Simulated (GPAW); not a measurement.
# SrGe2N2 (model structure): what the settings do to the optical spectrum, part 2 of 2

Aim: to see which settings the spectrum of SrGe2N2 (model structure) depends on. The structure is a model built here, which may or may not match a known phase. The cell given below was relaxed beforehand with the unnamed code.

GPAW 26.7.0; DFT, revPBE, plane-wave PAW (GPAW data sets), scalar-relativistic, RPA, optical limit.

So far. Step 5 (Scissors of 2 eV): The static polarisability goes from 5.40 to 3.87 Å. Step 6 (Fewer bands): The static polarisability goes from 5.40 to 5.10 Å.

## 8. Dielectric function on the coarser mesh, 8×8×1

The spectrum is a sum over the zone, so the mesh is the first thing to converge.

This step: DFT, revPBE, plane-wave PAW (GPAW data sets), scalar-relativistic, RPA, optical limit (GPAW 26.7.0).

Input file df.py:

```python
from gpaw.response.df import DielectricFunction

df = DielectricFunction('full.gpw', frequencies={'type': 'nonlinear', 'domega0': 0.03, 'omega2': 8},
                        ecut=50,
                        eta=0.2,
                        nbands=43,
                        truncation='2D',
                        txt='df.txt')
for direction in ['x']:
    df.get_polarizability(xc='RPA', direction=direction, filename=f'df_{direction}.csv')
```

Launch:

```console
> OMP_NUM_THREADS=1 python df.py
```

This step gave:

| Item | Value |
| --- | --- |
| static polarisability along x | 5.460 Å |

The sum runs over mesh points 0.27 Å⁻¹ apart with no interpolation, so peaks are partly noise of the mesh and static values carry its error.

The runs together. Absorbance of the free sheet against photon energy; read off at these points:

```
photon energy (eV)  base run (%)  dielectric function on the coarser mesh, 8×8×1 (%)
             0.000             0                                                   0
             0.250       0.00450                                             0.00463
             0.500        0.0185                                              0.0190
             0.750        0.0435                                              0.0449
             1.000        0.0831                                              0.0860
             1.250         0.143                                               0.149
             1.500         0.238                                               0.251
             1.750         0.402                                               0.444
             2.000         0.693                                               0.735
             2.250          1.19                                                1.15
             2.500          2.15                                                2.45
             2.750          4.64                                                5.26
             3.000          7.69                                                6.80
             3.250          10.9                                                9.61
             3.500          14.0                                                15.8
             3.750          18.3                                                22.0
             3.807          19.0                                                22.5
             3.893          19.5                                                22.0
             4.000          18.9                                                19.1
             4.250          17.1                                                16.3
             4.500          18.0                                                15.5
             4.750          20.2                                                17.1
             4.887          21.0                                                18.0
             5.000          20.5                                                18.6
             5.250          18.2                                                20.7
             5.466          18.6                                                21.1
             5.500          18.7                                                21.0
             5.750          19.5                                                19.1
             6.000          18.1                                                17.9
             6.250          16.3                                                16.5
             6.500          19.0                                                19.2
             6.602          19.6                                                19.6
             6.750          18.4                                                18.7
             7.000          16.8                                                16.5
             7.250          15.9                                                15.6
             7.500          14.1                                                14.5
             7.750          12.9                                                12.5
             8.000          11.6                                                11.3
             8.250          11.0                                                10.7
             8.500          10.2                                                10.3
             8.750          9.38                                                10.1
             9.000          9.06                                                9.51
             9.250          9.78                                                9.34
             9.500          10.1                                                9.63
             9.750          9.38                                                9.35
            10.000          8.69                                                8.64
            10.250          7.83                                                8.07
            10.500          7.27                                                7.56
            10.750          5.98                                                6.10
            11.000          5.52                                                5.03
```

The static polarisability goes from 5.40 to 5.46 Å.

## 9. Result

Missteps, static runs and runs along another axis are left out of this table.

Results by setting:

```
no.                                             run  static polarisability along x (Å)
  1                        dielectric function, RPA                              5.400
  2                                scissors of 2 eV                              3.868
  3                                     fewer bands                              5.103
  4  dielectric function on the coarser mesh, 8×8×1                              5.460
```

## 10. What came out

```json
{
 "static polarisability along x": "5.40 Å"
}
```

In words: The static polarisability moves most in “scissors of 2 eV” (-28 %), “fewer bands” (-6 %) and “dielectric function on the coarser mesh, 8×8×1” (+1 %). On the mesh the gap is 1.57 eV and the least direct gap 1.70 eV, so on this mesh the band edges lie at different points. Across the runs of step 9 the static polarisability along x runs from 3.87 Å (scissors of 2 eV) to 5.46 Å (dielectric function on the coarser mesh, 8×8×1). Excitons and phonon-assisted transitions are missing; revPBE gaps are as a rule too small, which pulls the onset down and the polarisability up. The curves end at 11 eV, about where the summed bands run out. GPAW gives the polarisability directly, with the Coulomb interaction cut off across the sheet. The mesh misses the corner K of the hexagonal zone, so gaps read from it can be too wide where band edges lie there. In the base run the sum runs over mesh points 0.16 Å⁻¹ apart with no interpolation, so peaks are partly noise of the mesh and static values carry its error.

[Machine, clock and banner lines and Python warnings are left out of the logs.]

[Logs are printed without paths, hosts, clocks, repeated set-up lines and the standing remarks that a program may print on its own settings, such as how far it seeks lower states.]

[Hosts, paths, dates, database ids (printed as entryN), source tags and the programs' standing remarks are cut or masked in the printed files.]
